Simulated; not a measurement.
# Sensitivity of the G0W0 gap of Be3N2 (R3m)

A base run on Be3N2 (R3m), then changed inputs.

Method: G0W0 on LDA, plane waves, PAW; PAW set soft_1.

**1. Starting point**

The structure is trigonal, space group R3m (No. 160). Conventional cell: a = 2.840 Å, b = 2.840 Å, c = 14.599 Å, α = 90.00°, β = 90.00°, γ = 120.00°. Nearest to Be lie 3 N at 1.65 Å. Be has 4 N at 1.66 to 1.84 Å nearest. Nearest to Be lie 4 N at 1.68 to 1.78 Å. N has 5 Be at 1.65 to 1.68 Å nearest. Nearest to N lie 6 Be at 1.78 to 1.84 Å. Farther neighbours and most contacts between anions are not listed.

As a file:

```cif
data_structure
_symmetry_space_group_name_H-M 'R3m:H'
_symmetry_Int_Tables_number 160
_cell_length_a 2.8396
_cell_length_b 2.8396
_cell_length_c 14.5986
_cell_angle_alpha 90.000
_cell_angle_beta 90.000
_cell_angle_gamma 120.000
_cell_volume 101.94
loop_
_atom_site_label
_atom_site_type_symbol
_atom_site_symmetry_multiplicity
_atom_site_Wyckoff_symbol
_atom_site_fract_x
_atom_site_fract_y
_atom_site_fract_z
_atom_site_occupancy
Be1 Be 3 a 0.00000 0.00000 0.14100 1
Be2 Be 3 a 0.66667 0.33333 0.01564 1
Be3 Be 3 a 0.66667 0.33333 0.24453 1
N1 N 3 a 0.66667 0.33333 0.12917 1
N2 N 3 a 0.00000 0.00000 0.29157 1
```

The cell and positions are those that the Materials Project relaxed with its own functionals (PBE, PBE+U or r2SCAN), kept fixed.

**2. The base run: 6×6×6 mesh, 125 empty bands, screening to 138 eV, PAW set soft_1 files**

Now the one-shot GW correction: screening in the RPA, then the self-energy of the levels asked for. This step takes PAW set soft_1 files.

File input.yaml:

```yaml
crystal:
  lattice:
    - [1.4198050555, 0.819724831, 4.8662156628]
    - [-1.4198050555, 0.819724831, 4.8662156628]
    - [0.0, -1.639449662, 4.8662156628]
  atoms:
    - { symbol: Be, position: [0.85900108, 0.85900108, 0.85900108] }
    - { symbol: Be, position: [0.31769456, 0.31769456, 0.31769456] }
    - { symbol: Be, position: [0.08880677, 0.08880677, 0.08880677] }
    - { symbol: "N", position: [0.20416268, 0.20416268, 0.20416268] }
    - { symbol: "N", position: [0.70843491, 0.70843491, 0.70843491] }
kpoints:
  mp_grid: { grid: [6, 6, 6] }
hamiltonian:
  xc: lda
  pseudopotentials: { kind: paw, paw: { folder: soft_1 }, xc_functional: pbe }
scf:
  occupations: { method: fixed }
gw:
  n_empty_bands: 125
  ecut_chi: 138
  qp_bands: [v2, c2]
  qp_kpoints: band_edges
  screening: { model: contour_deformation }
```

Launch:

```bash
$ dft run input.yaml --threads 2 --pin off --max-ram 73728MiB --backend cuda --events-out ev --progress --plain --runs-dir out --devices 1 --max-vram 13GiB
```

Numbers of over 12 decimals in the logs are rounded to 6 here.

What it wrote:

```text
GPUs: using 1 of 1 available (devices: 1).
Engine: dft, x86_64-unknown-linux-gnu
Pseudopotentials: kind: paw
Pseudopotential: Be, paw, valence charge 2, recommended cutoff 420 eV (normal), soft_1/Be.paw
Pseudopotential: N, paw, valence charge 5, recommended cutoff 420 eV (normal), soft_1/N.paw
Functional definition: SPW92
  exchange = slater_x
  correlation = pw_c
device memory: the entry about to start is reckoned to put 0.6 GiB on a device that reports 49.9 GiB free (of which the cap on the GPU budget leaves the run 13.0 GiB)
GPU FFT provider: cuFFT
GPU libraries: cuBLAS 13.8.2, cuFFT 12.4.0, cuSOLVER 12.3.4
Crystal: 5 atoms, lattice volume = 33.981 Å³
Basis set: ecut = 420 eV, 671 PW (Γ)
Bands: 13, of which v1, the nominal top of the filled ones, is band 8 counted from 1 (7 counted from 0)
Symmetry: 6 space group operations
Space group: R3m (ITA 160), of the structure as read, at distance tolerance 3.2e-5 Å
k-points: 32 of 216 (time reversal used)
Non-local potential: Be, projectors of the file, l = 0: 2, l = 1: 2, l = 2: 1
Non-local potential: N, projectors of the file, l = 0: 2, l = 1: 2, l = 2: 1
PAW form: soft (Blöchl's): semilocal exchange-correlation on the pseudo side does not see the compensation charge
PAW frozen core: Be, regenerated for the run's functional, and the local potential with it (the file was generated under x = pbe(κ = 0.804, μ = 0.219515), c = pbe(β = 0.066725))
PAW frozen core: N, regenerated for the run's functional, and the local potential with it (the file was generated under x = pbe(κ = 0.804, μ = 0.219515), c = pbe(β = 0.066725))
PAW one-centre angular grid: Be, 110 points (default); XC on 64 Gauss nodes
PAW one-centre angular grid: N, 110 points (default); XC on 64 Gauss nodes
Initial density: superposition of atomic densities (chi_scale 0.1, normalization cell, long waves kept (reshape's long-wave potential 0.01 eV rms))
Initial wavefunctions: pseudopotential atomic-orbital guess
GPU buffer pool allocated for 46656 grid points (all kernels)
GPU transforms: local potential and band sums: pruned to the plane-wave sphere, on 36×36×36
Functional: x = slater, c = lda
SCF iter   1: F=—  HF=-1020.104025 eV  |F-HF|=—  |Δ(HF+E_count)|=         —  Δρ=1.20e-1  dr2=5.70e0  ethr=3.10e-3  ⟨swp⟩=5.0  Hψ=2234  notcnv=0  defer=90
preconditioner: auto → none  [insulator: Δε(μ)=4.431 eV  Ē_g=15.781 eV  n_scr=2 (ndim 8)  ℏωp=25.5 eV  f_vac=0.000  ε∞_Penn≈3.6]
SCF iter   2: F=—  HF=-1018.514307 eV  |F-HF|=—  |Δ(HF+E_count)|=    1.59e0  Δρ=6.36e-2  dr2=8.44e-1  ethr=3.10e-3  ⟨swp⟩=2.8  Hψ=1099  notcnv=0  defer=68
SCF iter   3: F=—  HF=-1018.289252 eV  |F-HF|=—  |Δ(HF+E_count)|=   2.25e-1  Δρ=2.01e-2  dr2=8.45e-2  ethr=3.10e-3  ⟨swp⟩=2.9  Hψ=962  notcnv=0  defer=90
[...]
E_vxc        = -215.094252  (∫ρ·V_xc dr)
  E_paw        = -402.144511  (= ΣΔE_a)
  E_vpaw       = -48.223193  (= ΣTr[D̂ρ^β])
  E_aug_tail   = 0.001669  (compensation charges beyond the density's cutoff)
  E_ewald      = -595.202868
  E_core_change = 0.250949  (= ΣΔE_core)
  E_smearing   = -0.000000  (= −TS)
  E_closure    = 0.000000  (closes the sum)
  Σ components = -1018.272513   (vs F -1018.272513, Δ=0.00e0)
--- Band table (eV; the first three rows and the last of 32) ---
  k-point 0: bands = [... 4 lower, 6.5155, 7.2663, 7.7188, 7.7188, 13.8232, 15.4861, 15.8757, 15.8757, ... 1 higher]
  k-point 1: bands = [... 4 lower, 5.9569, 6.1517, 7.0354, 7.0703, 14.5880, 15.1816, 16.6927, 17.0336, ... 1 higher]
  k-point 2: bands = [... 4 lower, 3.7546, 5.0713, 6.0470, 6.1058, 13.8255, 14.8526, 17.5192, 17.8495, ... 1 higher]
  k-point 31: bands = [... 4 lower, 6.7352, 6.7352, 7.3750, 7.3750, 14.7003, 16.5015, 16.6382, 16.6382, ... 1 higher]
--- G₀W₀: contour deformation, 6 samples at zero and on the imaginary axis and 2 off it, 216 q-points, 125 empty bands' worth ---
  eigenvalues of the whole cell's RPA ε∞ on this k-mesh (on a slab, of 1 + 4πα/V) = 4.4372, 4.4372, 4.8852; static W/v taken at q = 0 is 0.224549
  bands read: the sum over 133 bands ends inside a degenerate multiplet in 1 slot, whose members it reads at an even weight; the widest, k=31: bands 133 to 134 (counted from 1) at 1/2 each
  gw.qp_kpoints: band_edges: 16 of 32 stored k-points solved, in 1 pass; an edge of the gap read off the rows below is read off those points alone
    valence top: of the k-points left out ik 27 came nearest to being solved in a further pass, in band 8 (counted from 1, as in the quasiparticle table): it holds the edge there only if its correction is more favourable than any solved in that band by at least 0.739 eV; those differ by 0.227 eV
    conduction bottom: of the k-points left out ik 25 came nearest to being solved in a further pass, in band 9 (counted from 1, as in the quasiparticle table): it holds the edge there only if its correction is more favourable than any solved in that band by at least 0.561 eV; those differ by 0.368 eV
    ik  band        ε_KS         Σx   Σc(E_QP)       V_xc       Z   E_QP_lin       E_QP  E_QP is
     0     7      7.7188   -22.1482     3.0440   -18.4146  0.7965     7.0258     7.0293  root
     0     8      7.7188   -22.1482     3.0440   -18.4146  0.7965     7.0258     7.0293  root
     0     9     13.8232    -9.6421    -4.7886   -15.3445  0.8113    14.7433    14.7370  root
     0    10     15.4861    -7.5980    -5.0239   -13.7982  0.8211    16.6728    16.6623  root
     1     7      7.0354   -21.4819     2.9324   -17.8742  0.7940     6.3567     6.3601  root
     1     8      7.0703   -21.7284     3.1842   -17.7817  0.7946     6.3033     6.3078  root
     1     9     14.5880    -9.2133    -4.9221   -15.1713  0.8079    15.6329    15.6240  root
     1    10     15.1816    -6.9637    -4.9700   -13.1165  0.8209    16.3756    16.3644  root
[...]
31     7      7.3750   -21.9396     3.1863   -17.9962  0.7952     6.6134     6.6178  root
    31     8      7.3750   -21.9396     3.1863   -17.9962  0.7952     6.6134     6.6178  root
    31     9     14.7003    -9.2790    -5.1709   -15.5506  0.8054    15.8115    15.8011  root
    31    10     16.5015    -9.0186    -5.4018   -15.5941  0.7919    17.6897    17.6752  root
[key lines of the parts left out:]
SCF converged after 9 iterations
Free energy (F): -1018.272513 eV
Fermi energy:    7.718832 eV
```

It took 19 s on 1 × NVIDIA H100 80GB HBM3 (shared by 6 runs) with 2 threads of AMD EPYC 7R13 (Zen 3), shared host; peak memory 1.1 GiB.

In the SCF lines HF is the Harris–Foulkes energy and dr2 the Hartree energy of the density residual, in eV; the loop may stop once dr2 is under the threshold and the program's other checks hold. Hψ counts applications of the Hamiltonian.

This step gave:

* bands summed: 133
* RPA ε∞ on this mesh (eigenvalues): 4.437, 4.437, 4.885
* plane waves in the screening matrix: 129
* q-points in the mesh: 216
* G0W0 gap on the mesh: 4.184 eV
* k of the valence top: 0, 0, 0
* k of the conduction bottom: 0, -0.5, -0.5
* starting gap on the mesh: 2.702 eV
* Z at the valence top: 0.7965
* Z at the conduction bottom: 0.8372
* least direct G0W0 gap on the computed points: 5.270 eV

The gap on the mesh goes from 2.70 eV to 4.18 eV, a correction of +1.48 eV. Between the two edge states, bare exchange in place of the xc potential would open the gap by 8.56 eV, and correlation takes back 7.07 eV.

**3. Variant: guard bands**

input.yaml, as its differences from that of step 2:

```diff
@@ -19,4 +19,4 @@
 gw:
-  n_empty_bands: 125
-  ecut_chi: 138
+  n_empty_bands: 55
+  ecut_chi: 80
   qp_bands: [v2, c2]
@@ -24 +24,2 @@
   screening: { model: contour_deformation }
+  n_guard_bands: 0
```

What it wrote:

```text
GPUs: using 1 of 1 available (devices: 1).
[...]
GPU FFT provider: cuFFT
GPU libraries: cuBLAS 13.8.2, cuFFT 12.4.0, cuSOLVER 12.3.4
Crystal: 5 atoms, lattice volume = 33.981 Å³
Basis set: ecut = 420 eV, 671 PW (Γ)
Bands: 13, of which v1, the nominal top of the filled ones, is band 8 counted from 1 (7 counted from 0)
[... 1 set-up line as in the run before ...]
[...]
k-points: 32 of 216 (time reversal used)
[...]
GPU buffer pool allocated for 46656 grid points (all kernels)
[...]
SCF iter   1: F=—  HF=-1020.104025 eV  |F-HF|=—  |Δ(HF+E_count)|=         —  Δρ=1.20e-1  dr2=5.70e0  ethr=3.10e-3  ⟨swp⟩=5.0  Hψ=2234  notcnv=0  defer=90
[...]
SCF iter   9: F=-1018.272513 eV  HF=-1018.272513 eV  |F-HF|=1.41e-10  |Δ(HF+E_count)|=   5.45e-8  Δρ=3.12e-6  dr2=1.59e-9  ethr=6.25e-10  ⟨swp⟩=6.9  Hψ=1752  notcnv=0
SCF 1 converged in 9 iterations: F = -1018.272513 eV  dr2 = 1.59e-9
[...]
NSCF: frozen V_eff on 32 k-points, pencils in batches of 32, up to order 52
[...]
G₀W₀ screening: q 1/32
[... further progress lines ...]
[...]
NSCF: frozen V_eff on 1 k-points
[...]
SCF converged after 9 iterations
Free energy (F): -1018.272513 eV
[...]
Internal energy: -1018.272513 eV  (E = F + TS)
E sigma→0 (E₀):  -1018.272513 eV
Fermi energy:    7.718832 eV
[...]
--- Band table (eV; the first three rows and the last of 32) ---
  k-point 0: bands = [... 4 lower, 6.5155, 7.2663, 7.7188, 7.7188, 13.8232, 15.4861, 15.8757, 15.8757, ... 1 higher]
  k-point 1: bands = [... 4 lower, 5.9569, 6.1517, 7.0354, 7.0703, 14.5880, 15.1816, 16.6927, 17.0336, ... 1 higher]
  k-point 2: bands = [... 4 lower, 3.7546, 5.0713, 6.0470, 6.1058, 13.8255, 14.8526, 17.5192, 17.8495, ... 1 higher]
  k-point 31: bands = [... 4 lower, 6.7352, 6.7352, 7.3750, 7.3750, 14.7003, 16.5015, 16.6382, 16.6382, ... 1 higher]
[...]
0     7      7.7188   -22.1482     3.4517   -18.4146  0.8011     7.4365     7.4370  root
     0     8      7.7188   -22.1482     3.4517   -18.4146  0.8011     7.4365     7.4370  root
     0     9     13.8232    -9.6421    -4.5842   -15.3445  0.8156    14.9512    14.9415  root
     0    10     15.4861    -7.5980    -4.7960   -13.7982  0.8240    16.9054    16.8902  root
     1     7      7.0354   -21.4819     3.3106   -17.8742  0.7989     6.7376     6.7382  root
     1     8      7.0703   -21.7284     3.5624   -17.7817  0.7988     6.6848     6.6860  root
     1     9     14.5880    -9.2133    -4.6875   -15.1713  0.8117    15.8724    15.8585  root
     1    10     15.1816    -6.9637    -4.7359   -13.1165  0.8228    16.6150    16.5985  root
[...]
31     7      7.3750   -21.9396     3.5727   -17.9962  0.7995     7.0031     7.0042  root
    31     8      7.3750   -21.9396     3.5727   -17.9962  0.7995     7.0031     7.0042  root
    31     9     14.7003    -9.2790    -4.9321   -15.5506  0.8098    16.0556    16.0399  root
    31    10     16.5015    -9.0186    -5.1209   -15.5941  0.7961    17.9779    17.9561  root
```

Elapsed: 15 s, on 1 × NVIDIA H100 80GB HBM3 (shared by 6 runs) with 2 threads; peak memory 1 GiB; 19 s of CPU time.

The G0W0 gap on the mesh is 3.932 eV.

Against the base:

| setting | base | variant |
| --- | --- | --- |
| empty bands | 125 | 55 |
| screening cutoff (eV) | 138 | 80 |
| n guard bands | - | 0 |

```csv
quantity,variant,base
starting gap on the mesh,2.702,2.702
G0W0 gap on the mesh,3.932,4.184
least direct G0W0 gap on the computed points,5.068,5.270
Z at the valence top,0.801,0.797
Z at the conduction bottom,0.839,0.837
```

**4. Variant: norm-conserving files, smooth pair densities**

This step: G0W0 on LDA, plane waves, norm-conserving pseudopotentials.

input.yaml, as its differences from that of step 3:

```diff
@@ -15,3 +15,3 @@
   xc: lda
-  pseudopotentials: { kind: paw, paw: { folder: soft_1 }, xc_functional: pbe }
+  pseudopotentials: { kind: nc }
 scf:
@@ -24,2 +24,2 @@
   screening: { model: contour_deformation }
-  n_guard_bands: 0
+  pair_densities: pseudo
```

What it wrote:

```text
GPUs: using 1 of 1 available (devices: 1).
[...]
GPU FFT provider: cuFFT
GPU libraries: cuBLAS 13.8.2, cuFFT 12.4.0, cuSOLVER 12.3.4
Crystal: 5 atoms, lattice volume = 33.981 Å³
Basis set: ecut = 1197.300995 eV, 3159 PW (Γ)
Bands: 16, of which v1, the nominal top of the filled ones, is band 11 counted from 1 (10 counted from 0)
[... 1 set-up line as in the run before ...]
[...]
k-points: 32 of 216 (time reversal used)
[...]
GPU buffer pool allocated for 216000 grid points (all kernels)
[...]
SCF iter   1: F=—  HF=-1700.496791 eV  |F-HF|=—  |Δ(HF+E_count)|=         —  Δρ=1.13e-1  dr2=4.78e0  ethr=3.10e-3  ⟨swp⟩=4.2  Hψ=2684  notcnv=0  defer=96
[...]
SCF iter   9: F=-1698.932797 eV  HF=-1698.932797 eV  |F-HF|=3.42e-10  |Δ(HF+E_count)|=   5.41e-8  Δρ=6.18e-6  dr2=2.91e-9  ethr=4.55e-10  ⟨swp⟩=9.0  Hψ=2509  notcnv=0
SCF 1 converged in 9 iterations: F = -1698.932797 eV  dr2 = 2.91e-9
[...]
G₀W₀ screening: q 1/32
[... further progress lines ...]
[...]
SCF converged after 9 iterations
Free energy (F): -1698.932797 eV
[...]
Internal energy: -1698.932797 eV  (E = F + TS)
E sigma→0 (E₀):  -1698.932797 eV
Fermi energy:    8.169035 eV
[...]
--- Band table (eV; the first three rows and the last of 32) ---
  k-point 0: bands = [... 7 lower, 6.9684, 7.7160, 8.1690, 8.1690, 14.3036, 15.9882, 16.3825, 16.3825, ... 1 higher]
  k-point 1: bands = [... 7 lower, 6.4113, 6.6067, 7.4858, 7.5219, 15.0650, 15.6721, 17.1811, 17.5356, ... 1 higher]
  k-point 2: bands = [... 7 lower, 4.2123, 5.5269, 6.4998, 6.5584, 14.3098, 15.3264, 18.0061, 18.3568, ... 1 higher]
  k-point 31: bands = [... 7 lower, 7.1884, 7.1884, 7.8257, 7.8257, 15.1876, 16.9668, 17.1454, 17.1454, ... 1 higher]
[...]
0    10      8.1690   -21.5684     3.5402   -17.5513  0.8025     7.6905     7.6921  root
     0    11      8.1690   -21.5684     3.5402   -17.5513  0.8025     7.6905     7.6921  root
     0    12     14.3036    -8.2959    -4.6034   -13.9282  0.8162    15.3406    15.3325  root
     0    13     15.9882    -7.0602    -4.8218   -13.2323  0.8250    17.3524    17.3385  root
     1    10      7.4858   -20.9285     3.3951   -17.0516  0.8001     7.0024     7.0040  root
     1    11      7.5219   -21.2293     3.6402   -17.0311  0.8002     6.9615     6.9639  root
     1    12     15.0650    -8.1725    -4.6924   -14.0329  0.8125    16.2445    16.2330  root
     1    13     15.6721    -6.7109    -4.7502   -12.8322  0.8240    17.0585    17.0432  root
[...]
31    10      7.8257   -21.4200     3.6530   -17.2173  0.8009     7.2737     7.2759  root
    31    11      7.8257   -21.4200     3.6530   -17.2173  0.8009     7.2737     7.2759  root
    31    12     15.1876    -8.1524    -4.9498   -14.3588  0.8105    16.4578    16.4442  root
    31    13     16.9668    -8.0344    -5.0945   -14.4393  0.7971    18.2952    18.2772  root
```

Run time: 22 s. Hardware: 1 × NVIDIA H100 80GB HBM3 (shared by 6 runs) with 2 threads; peak memory 1.1 GiB; 33 s of CPU time.

The G0W0 gap on the mesh is 4.108 eV.

Against the base:

```csv
setting,base,variant
files,PAW set soft_1,norm-conserving
empty bands,125,55
screening cutoff (eV),138,80
pair densities,-,pseudo
```

| quantity | variant | base |
| --- | --- | --- |
| starting gap on the mesh | 2.731 | 2.702 |
| G0W0 gap on the mesh | 4.108 | 4.184 |
| least direct G0W0 gap on the computed points | 5.216 | 5.270 |
| Z at the valence top | 0.802 | 0.797 |
| Z at the conduction bottom | 0.840 | 0.837 |

**5. What came out**

- base: 4.18 eV, 19 s
- guard bands: 3.93 eV, 15 s
- norm-conserving files, smooth pair densities: 4.11 eV, 22 s

**Reading.** Guard bands: the gap moves by −0.25 eV. The variant differs from the base in empty bands, screening cutoff and n guard bands together, so the change can't be laid to one of them. Norm-conserving files, smooth pair densities: the gap moves by −0.08 eV (the plane-wave cutoff goes from 420 to 1197.3 eV). The variant differs from the base in files, empty bands, screening cutoff and pair densities together, so the change can't be laid to one of them. All runs here use a coarse mesh and modest cutoffs; they test settings and are not final values.

[Paths, hosts, dates, memory and timing lines, banners, echoed tables and standing remarks are left out of the program output.]

[Logs are printed without paths, hosts, clocks, repeated set-up lines and the standing remarks that a program may print on its own settings, such as how far it seeks lower states.]

[Runs of the session that timed out or met a known fault of the program may be left out.]

[Cells called generated may have been cut or substituted from an entry of the Crystallography Open Database or the Materials Project.]

[Hosts, paths, dates, database ids (printed as entryN), source tags and the programs' standing remarks are cut or masked in the printed files.]
